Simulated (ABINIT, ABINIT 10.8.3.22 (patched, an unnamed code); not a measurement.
## Be2C (Fm-3m): one start, several treatments of the self-energy

How much does the gap of Be2C (Fm-3m) depend on the approximation to the self-energy?

Program: ABINIT 10.8.3.22 (patched build). Level of theory: PBE and many-body steps on it, plane waves. Results are calculated unless marked as measured.

The database entry behind the starting cell differs from later determinations by our own check (0.1 to 0.3 % short, probably kX units), so it need not match the best structure at ambient conditions.

## 1. The starting structure

Symmetry: Fm-3m, No. 225, cubic system. Conventional cell: a = 4.330 Å, b = 4.330 Å, c = 4.330 Å, α = 90.00°, β = 90.00°, γ = 90.00°. Be has 4 C at 1.87 Å nearest. Nearest to C lie 8 Be at 1.87 Å. Farther neighbours are not listed.

The cell and positions come from the Crystallography Open Database and are kept as given unless a step says otherwise.

## 2. Empty states on the mesh, 4×4×4 mesh, 72 bands

This step: ABINIT 10.8.3.22 (patched build); DFT, PBE, plane waves, norm-conserving pseudopotentials.

The sums over transitions need many empty states on a uniform mesh; this step solves for them.

File run.abi:

```
acell 3*1.0 Angstrom
rprim 
  -0.000000000000 2.165000000000 2.165000000000
  2.165000000000 0.000000000000 2.165000000000
  2.165000000000 2.165000000000 -0.000000000000
ntypat 2
znucl 4 6
natom 3
typat 1 1 2
xred 
  0.250000000000 0.250000000000 0.250000000000
  0.750000000000 0.750000000000 0.750000000000
  0.000000000000 0.000000000000 0.000000000000
pp_dirpath "pseudos"
pseudos "Be.upf, C.upf"
ecut 38
ngkpt 4 4 4
nshiftk 1
shiftk 0 0 0
kptopt 1
chksymbreak 0
iscf -2
irdden 1
istwfk *1
nband 72
nbdbuf 6
tolwfr 1e-09
nstep 60
prtvol 0
indata_prefix "in"
outdata_prefix "out"
tmpdata_prefix "tmp"
```

Launch:

```
abinit run.abi > log
```

Numbers of over 12 decimals in the logs are rounded to 6 here.

Log:

```text
.Version 10.8.3.22 of ABINIT. v10.8.2 released Aug 2026.

 Symmetries : space group Fm -3 m (#225); Bravais cF (face-center cubic)
[... echo of the input left out ...]
== DATASET  1 ==================================================================
-   mpi_nproc: 1, omp_nthreads: -1 (-1 if OMP is not activated)

--- !DatasetInfo
iteration_state: {dtset: 1, }
dimensions: {natom: 3, nkpt: 8, mband: 72, nsppol: 1, nspinor: 1, nspden: 1, mpw: 1540, }
cutoff_energies: {ecut:  38.0, pawecutdg:  -1.0, }
[...]
3.17327    3.17327    3.17672    3.72309    3.93091    4.09955    4.09955    4.09955
   4.28677    4.28677    4.42579    4.42579    4.42579    4.67263    4.67263    4.67745
 prteigrs : prtvol=0 or 1, do not print more k-points.

== END DATASET(S) ==============================================================
================================================================================

 -outvars: echo values of variables after computation  --------
            nband          72
             nkpt           8
          spgroup         225
 [... the other variables as echoed above ...]

 Calculation completed.
```

The job ended after 17 s (1 MPI rank of Arm Neoverse V1, shared host; peak memory 0.07 GiB).

Numbers from this step:

| Property | Result |
| --- | --- |
| gap | 1.174 eV |
| k of the valence top | 0, 0, 0 |
| k of the conduction bottom | 0.5, 0.5, 0 |
| least direct gap | 4.172 eV |
| k points computed | 8 |
| lowest point of the top converged band, above the valence top | 102.4375 eV |

On this mesh the gap is 1.174 eV.

The density comes from a self-consistent run that is not shown.

## 3. Screening, 4×4×4 mesh, 30 bands, screening to 141.5 eV

The RPA dielectric matrix is built and inverted for each q.

This step: RPA screening on PBE, plane waves, norm-conserving pseudopotentials.

run.abi, as its differences from that of step 2:

```diff
@@ -21,10 +21,11 @@
 chksymbreak 0
-iscf -2
-irdden 1
 istwfk *1
-nband 72
-nbdbuf 6
-tolwfr 1e-09
-nstep 60
-prtvol 0
+occopt 1
+irdwfk 1
+optdriver 3
+nband 30
+ecuteps 5.2
+inclvkb 2
+awtr 1
+symchi 1
 indata_prefix "in"
```

Launch:

```
abinit run.abi > log
```

Log:

```text
.Version 10.8.3.22 of ABINIT. v10.8.2 released Aug 2026.

 Symmetries : space group Fm -3 m (#225); Bravais cF (face-center cubic)
[... echo of the input left out ...]
== DATASET  1 ==================================================================
-   mpi_nproc: 1, omp_nthreads: -1 (-1 if OMP is not activated)

--- !DatasetInfo
iteration_state: {dtset: 1, }
dimensions: {natom: 3, nkpt: 8, mband: 30, nsppol: 1, nspinor: 1, nspden: 1, mpw: 1540, }
cutoff_energies: {ecut:  38.0, pawecutdg:  -1.0, }
electrons: {nelect:   1.20000000E+01, charge:   0.00000000E+00, occopt:   1.00000000E+00, tsmear:   1.00000000E-02, }

 SCREENING: Calculation of the susceptibility and dielectric matrices

 Based on a program developped by R.W. Godby, V. Olevano, G. Onida, and L. Reining.
 Incorporated in ABINIT by V. Olevano, G.-M. Rignanese, and M. Torrent.
.Using double precision arithmetic ; gwpc =  8

[... cell and pseudopotentials left out ...]
--------------------------------------------------------------------------------

 ==== K-mesh for the wavefunctions ====
 Number of points in the irreducible wedge :     8
[... list of points left out ...]
 Together with 48 symmetry operations and time-reversal symmetry
 yields    64 points in the full Brillouin Zone.

 ==== Q-mesh for the screening function ====
 Number of points in the irreducible wedge :     8
[... list of points left out ...]
 Together with 48 symmetry operations and time-reversal symmetry
 yields    64 points in the full Brillouin Zone.

 setmesh: FFT mesh size selected  =    24x   24x   24
          total number of points  =        13824

 vcoul_init : cutoff-mode = AUXILIARY_FUNCTION
 q-points for optical limit:   1
     1)      0.000010    0.000020    0.000030

- screening: taking advantage of time-reversal symmetry
- Maximum band index for partially occupied states nbvw = 6
- Remaining bands to be divided among processors   nbcw = 24
- Number of bands treated by each node ~24

 Number of electrons calculated from density =   12.0000; Expected =   12.0000
 average of density, n =  0.087616
 r_s =    1.3967
 omega_plasma =   28.5526 [eV]

 calculating chi0 at frequencies [eV] :
  1    0.000000E+00    0.000000E+00
  2    0.000000E+00    2.855263E+01

--------------------------------------------------------------------------------
  q-point number  1        q = ( 0.000000, 0.000000, 0.000000) [r.l.u.]
--------------------------------------------------------------------------------
[... chi0 elements left out ...]
 For q-point:  0.000010 0.000020 0.000030
  dielectric constant =   8.2592
  dielectric constant without local fields =   9.0163

  Average fulfillment of the sum rule on Im[epsilon] for q-point    1 :     51.53  [%]
[... wings left out ...]
  q-point number  2        q = ( 0.250000, 0.000000, 0.000000) [r.l.u.]
--------------------------------------------------------------------------------
[... chi0 elements left out ...]
  Average fulfillment of the sum rule on Im[epsilon] for q-point    2 :     71.07  [%]

 [... 6 further q-points ...]
```

Wall time 6 s (1 MPI rank); peak memory 0.12 GiB.

Numbers from this step:

- ε∞ with local fields, on this mesh, along the program's q direction: 8.259
- the same without local fields: 9.016
- plasma frequency: 28.55 eV
- plane waves in the screening matrix: 65

Local fields lower ε∞ by 8 %. On a Γ-centred mesh this coarse the value itself is usually too large, while a short band sum pulls it down.

## 4. G0W0, Godby-Needs plasmon pole

The self-energy is evaluated for the states that the input lists, and the levels follow from it, in one-shot runs by the linearised quasiparticle equation.

This step: G0W0 on PBE, plane waves, norm-conserving pseudopotentials.

run.abi, as its differences from that of step 3:

```diff
@@ -24,8 +24,17 @@
 irdwfk 1
-optdriver 3
+optdriver 4
 nband 30
+gwcalctyp 0
+ecutsigx 38
+symsigma 1
+nkptgw 2
+kptgw 
+  0.0000000000 0.0000000000 0.0000000000
+  0.5000000000 0.5000000000 0.0000000000
+bdgw 
+  4 9
+  5 8
 ecuteps 5.2
-inclvkb 2
-awtr 1
-symchi 1
+irdscr 1
+ppmodel 1
 indata_prefix "in"
```

Launch:

```
abinit run.abi > log
```

Log:

```text
.Version 10.8.3.22 of ABINIT. v10.8.2 released Aug 2026.

 Symmetries : space group Fm -3 m (#225); Bravais cF (face-center cubic)
[... echo of the input left out ...]
== DATASET  1 ==================================================================
-   mpi_nproc: 1, omp_nthreads: -1 (-1 if OMP is not activated)

--- !DatasetInfo
iteration_state: {dtset: 1, }
dimensions: {natom: 3, nkpt: 8, mband: 30, nsppol: 1, nspinor: 1, nspden: 1, mpw: 1540, }
cutoff_energies: {ecut:  38.0, pawecutdg:  -1.0, }
electrons: {nelect:   1.20000000E+01, charge:   0.00000000E+00, occopt:   1.00000000E+00, tsmear:   1.00000000E-02, }

 SIGMA: Calculation of the GW corrections

 Based on a program developped by R.W. Godby, V. Olevano, G. Onida, and L. Reining.
 Incorporated in ABINIT by V. Olevano, G.-M. Rignanese, and M. Torrent.
.Using double precision arithmetic ; gwpc =  8

[... cell and pseudopotentials left out ...]
--------------------------------------------------------------------------------

 ==== K-mesh for the wavefunctions ====
 Number of points in the irreducible wedge :     8
[... list of points left out ...]
 Together with 48 symmetry operations and time-reversal symmetry
 yields    64 points in the full Brillouin Zone.

 ==== Q-mesh for screening function ====
 Number of points in the irreducible wedge :     8
[... list of points left out ...]
 Together with 48 symmetry operations and time-reversal symmetry
 yields    64 points in the full Brillouin Zone.

 vcoul_init : cutoff-mode = AUXILIARY_FUNCTION
 q-points for optical limit:   1
     1)      0.000010    0.000020    0.000030
 setmesh: FFT mesh size selected  =    36x   36x   36
          total number of points  =        46656

 Number of electrons calculated from density =   12.0000; Expected =   12.0000
 average of density, n =  0.087616
 r_s =    1.3967
 omega_plasma =   28.5526 [eV]

 === KS Band Gaps ===
  >>>> For spin  1
   Minimum direct gap =   4.1717 [eV], located at k-point      :   0.0000  0.0000  0.0000
   Fundamental gap    =   1.1744 [eV], Top of valence bands at :   0.0000  0.0000  0.0000
                                       Bottom of conduction at :   0.5000  0.5000  0.0000
 SIGMA fundamental parameters:
 PLASMON POLE MODEL  1
 number of plane-waves for SigmaX                 1471
 number of plane-waves for SigmaC and W             65
 number of plane-waves for wavefunctions          1471
 number of bands                                    30
 number of independent spin polarizations            1
 number of spinorial components                      1
 number of k-points in IBZ                           8
 number of q-points in IBZ                           8
 number of symmetry operations                      48
 number of k-points in BZ                           64
 number of q-points in BZ                           64
 number of frequencies for dSigma/dE                 9
 frequency step for dSigma/dE [eV]                0.25
 number of omega for Sigma on real axis              0
 max omega for Sigma on real axis  [eV]           0.00
 zcut for avoiding poles [eV]                     0.10

 EPSILON^-1 parameters (SCR file):
 dimension of the eps^-1 matrix on file             65
 dimension of the eps^-1 matrix used                65
 number of plane-waves for wavefunctions          1471
 number of bands                                    30
 number of q-points in IBZ                           8
 number of frequencies                               2
 number of real frequencies                          1
 number of imag frequencies                          1

 matrix elements of self-energy operator (all in [eV])

 Perturbative Calculation

--- !SelfEnergy_ee
iteration_state: {dtset: 1, }
kpoint     : [   0.000,    0.000,    0.000, ]
spin       : 1
KS_gap     :    4.172
QP_gap     :    5.106
Delta_QP_KS:    0.934
data: !SigmaeeData |
     Band     E0 <VxcDFT>   SigX SigC(E0)      Z dSigC/dE  Sig(E)    E-E0       E
        4   8.015 -15.028 -17.183   2.243   0.806  -0.240 -14.958   0.071   8.085
        5   8.015 -15.028 -17.183   2.243   0.806  -0.240 -14.958   0.071   8.085
        6   8.015 -15.028 -17.183   2.243   0.806  -0.240 -14.958   0.071   8.085
        7  12.187 -11.931  -6.659  -4.057   0.827  -0.209 -10.926   1.005  13.192
        8  12.187 -11.931  -6.659  -4.057   0.827  -0.209 -10.926   1.005  13.192
        9  12.187 -11.931  -6.659  -4.057   0.827  -0.209 -10.926   1.005  13.192

--- !SelfEnergy_ee
iteration_state: {dtset: 1, }
kpoint     : [   0.500,    0.500,    0.000, ]
spin       : 1
KS_gap     :    5.895
QP_gap     :    6.826
Delta_QP_KS:    0.931
data: !SigmaeeData |
     Band     E0 <VxcDFT>   SigX SigC(E0)      Z dSigC/dE  Sig(E)    E-E0       E
        5   3.294 -13.356 -17.222   3.372   0.791  -0.264 -13.747  -0.391   2.903
        6   3.294 -13.356 -17.222   3.372   0.791  -0.264 -13.747  -0.391   2.903
        7   9.189 -11.110  -6.719  -3.739   0.828  -0.208 -10.570   0.540   9.729
        8  13.803 -12.523  -6.887  -4.485   0.821  -0.218 -11.578   0.945  14.747

== END DATASET(S) ==============================================================
================================================================================

 -outvars: echo values of variables after computation  --------
           etotal      0.0000000000E+00
            nband          30
             nkpt           8
          spgroup         225
 [... the other variables as echoed above ...]

 Calculation completed.
```

Elapsed: 3 s, on 1 MPI rank; peak memory 0.13 GiB.

Numbers from this step:

* G0W0 gap on the points computed: 1.644 eV
* starting gap on the mesh: 1.174 eV
* k of the valence top: 0, 0, 0
* k of the conduction bottom: 0.5, 0.5, 0
* Z at the valence top: 0.806
* Z at the conduction bottom: 0.828
* least direct G0W0 gap on the computed points: 5.107 eV

The gap on the mesh goes from 1.17 eV to 1.64 eV, a correction of +0.47 eV.

## 5. G0W0, Engel-Farid plasmon pole

run.abi, as its differences from that of step 4:

```diff
@@ -38,3 +38,3 @@
 irdscr 1
-ppmodel 1
+ppmodel 4
 indata_prefix "in"
```

Launch:

```
abinit run.abi > log
```

Log:

```text
.Version 10.8.3.22 of ABINIT. v10.8.2 released Aug 2026.

 Symmetries : space group Fm -3 m (#225); Bravais cF (face-center cubic)
[... echo of the input left out ...]
== DATASET  1 ==================================================================
-   mpi_nproc: 1, omp_nthreads: -1 (-1 if OMP is not activated)

--- !DatasetInfo
iteration_state: {dtset: 1, }
dimensions: {natom: 3, nkpt: 8, mband: 30, nsppol: 1, nspinor: 1, nspden: 1, mpw: 1540, }
cutoff_energies: {ecut:  38.0, pawecutdg:  -1.0, }
electrons: {nelect:   1.20000000E+01, charge:   0.00000000E+00, occopt:   1.00000000E+00, tsmear:   1.00000000E-02, }

 SIGMA: Calculation of the GW corrections

 Based on a program developped by R.W. Godby, V. Olevano, G. Onida, and L. Reining.
 Incorporated in ABINIT by V. Olevano, G.-M. Rignanese, and M. Torrent.
.Using double precision arithmetic ; gwpc =  8

[... cell and pseudopotentials left out ...]
--------------------------------------------------------------------------------

 ==== K-mesh for the wavefunctions ====
 Number of points in the irreducible wedge :     8
[... list of points left out ...]
 Together with 48 symmetry operations and time-reversal symmetry
 yields    64 points in the full Brillouin Zone.

 ==== Q-mesh for screening function ====
 Number of points in the irreducible wedge :     8
[... list of points left out ...]
 Together with 48 symmetry operations and time-reversal symmetry
 yields    64 points in the full Brillouin Zone.

 vcoul_init : cutoff-mode = AUXILIARY_FUNCTION
 q-points for optical limit:   1
     1)      0.000010    0.000020    0.000030
 setmesh: FFT mesh size selected  =    36x   36x   36
          total number of points  =        46656

 Number of electrons calculated from density =   12.0000; Expected =   12.0000
[...]
number of omega for Sigma on real axis              0
 max omega for Sigma on real axis  [eV]           0.00
 zcut for avoiding poles [eV]                     0.10

 EPSILON^-1 parameters (SCR file):
 dimension of the eps^-1 matrix on file             65
 dimension of the eps^-1 matrix used                65
 number of plane-waves for wavefunctions          1471
 number of bands                                    30
 number of q-points in IBZ                           8
 number of frequencies                               2
 number of real frequencies                          1
 number of imag frequencies                          1

 matrix elements of self-energy operator (all in [eV])

 Perturbative Calculation

--- !SelfEnergy_ee
iteration_state: {dtset: 1, }
kpoint     : [   0.000,    0.000,    0.000, ]
spin       : 1
KS_gap     :    4.172
QP_gap     :    5.111
Delta_QP_KS:    0.939
data: !SigmaeeData |
     Band     E0 <VxcDFT>   SigX SigC(E0)      Z dSigC/dE  Sig(E)    E-E0       E
        4   8.015 -15.028 -17.183   2.084   0.824  -0.214 -15.087  -0.058   7.957
        5   8.015 -15.028 -17.183   2.084   0.824  -0.214 -15.087  -0.058   7.957
        6   8.015 -15.028 -17.183   2.084   0.824  -0.214 -15.087  -0.058   7.957
[...]
--- !SelfEnergy_ee
iteration_state: {dtset: 1, }
kpoint     : [   0.500,    0.500,    0.000, ]
spin       : 1
KS_gap     :    5.895
QP_gap     :    6.907
Delta_QP_KS:    1.012
data: !SigmaeeData |
     Band     E0 <VxcDFT>   SigX SigC(E0)      Z dSigC/dE  Sig(E)    E-E0       E
[...]
7   9.189 -11.110  -6.719  -3.921   0.844  -0.185 -10.714   0.396   9.585
        8  13.803 -12.523  -6.887  -4.616   0.840  -0.191 -11.667   0.857  14.659

== END DATASET(S) ==============================================================
================================================================================

 -outvars: echo values of variables after computation  --------
           etotal      0.0000000000E+00
            nband          30
             nkpt           8
          spgroup         225
 [... the other variables as echoed above ...]

 Calculation completed.
```

Elapsed: 2.5 s, on 1 MPI rank; peak memory 0.13 GiB.

Numbers from this step:

```yaml
g0w0_gap_on_the_points_computed: 1.628 eV
starting_gap_on_the_mesh: 1.174 eV
k_of_the_valence_top: 0, 0, 0
k_of_the_conduction_bottom: 0.5, 0.5, 0
z_at_the_valence_top: 0.824
z_at_the_conduction_bottom: 0.844
least_direct_g0w0_gap_on_the_computed_points: 5.111 eV
```

Against G0W0 in ABINIT (4×4×4 mesh, 30 bands, screening to 141.5 eV, Godby-Needs plasmon pole), the gap moves by −0.016 eV.

## 6. G0W0, Hybertsen-Louie plasmon pole

run.abi, as its differences from that of step 5:

```diff
@@ -38,3 +38,3 @@
 irdscr 1
-ppmodel 4
+ppmodel 2
 indata_prefix "in"
```

Launch:

```
abinit run.abi > log
```

Log:

```text
.Version 10.8.3.22 of ABINIT. v10.8.2 released Aug 2026.

 Symmetries : space group Fm -3 m (#225); Bravais cF (face-center cubic)
[... echo of the input left out ...]
== DATASET  1 ==================================================================
-   mpi_nproc: 1, omp_nthreads: -1 (-1 if OMP is not activated)

--- !DatasetInfo
iteration_state: {dtset: 1, }
dimensions: {natom: 3, nkpt: 8, mband: 30, nsppol: 1, nspinor: 1, nspden: 1, mpw: 1540, }
cutoff_energies: {ecut:  38.0, pawecutdg:  -1.0, }
[...]
Band     E0 <VxcDFT>   SigX SigC(E0)      Z dSigC/dE  Sig(E)    E-E0       E
[...]
7   9.189 -11.110  -6.719  -4.002   0.860  -0.163 -10.776   0.334   9.523
        8  13.803 -12.523  -6.887  -4.766   0.854  -0.170 -11.779   0.744  14.547

== END DATASET(S) ==============================================================
================================================================================

 -outvars: echo values of variables after computation  --------
           etotal      0.0000000000E+00
            nband          30
             nkpt           8
          spgroup         225
 [... the other variables as echoed above ...]

 Calculation completed.
```

Wall time 2.9 s (1 MPI rank); peak memory 0.13 GiB.

Numbers from this step:

* G0W0 gap on the points computed: 1.565 eV
* starting gap on the mesh: 1.174 eV
* k of the valence top: 0, 0, 0
* k of the conduction bottom: 0.5, 0.5, 0
* least direct G0W0 gap on the computed points: 5.007 eV

Against G0W0 in ABINIT (4×4×4 mesh, 30 bands, screening to 141.5 eV, Godby-Needs plasmon pole), the gap moves by −0.079 eV.

(Continued in part 2 of 2.)

[Paths, hosts, dates, memory and timing lines, banners, echoed tables and standing remarks are left out of the program output.]

[Logs are printed without paths, hosts, clocks, repeated set-up lines and the standing remarks that a program may print on its own settings, such as how far it seeks lower states.]

[Runs of the session that timed out or met a known fault of the program may be left out.]

[Hosts, paths, dates, database ids (printed as entryN), source tags and the programs' standing remarks are cut or masked in the printed files.]

[G0W0 gaps are taken among the corrected bands and points alone; a level outside them can change the order at an edge.]

[Where the unnamed code stands beside ABINIT at settings called matched, ABINIT's density can come from a denser mesh and the files from another edition; pairs whose starting gaps differed by over 0.03 eV were left out, so agreement reads better than it is.]
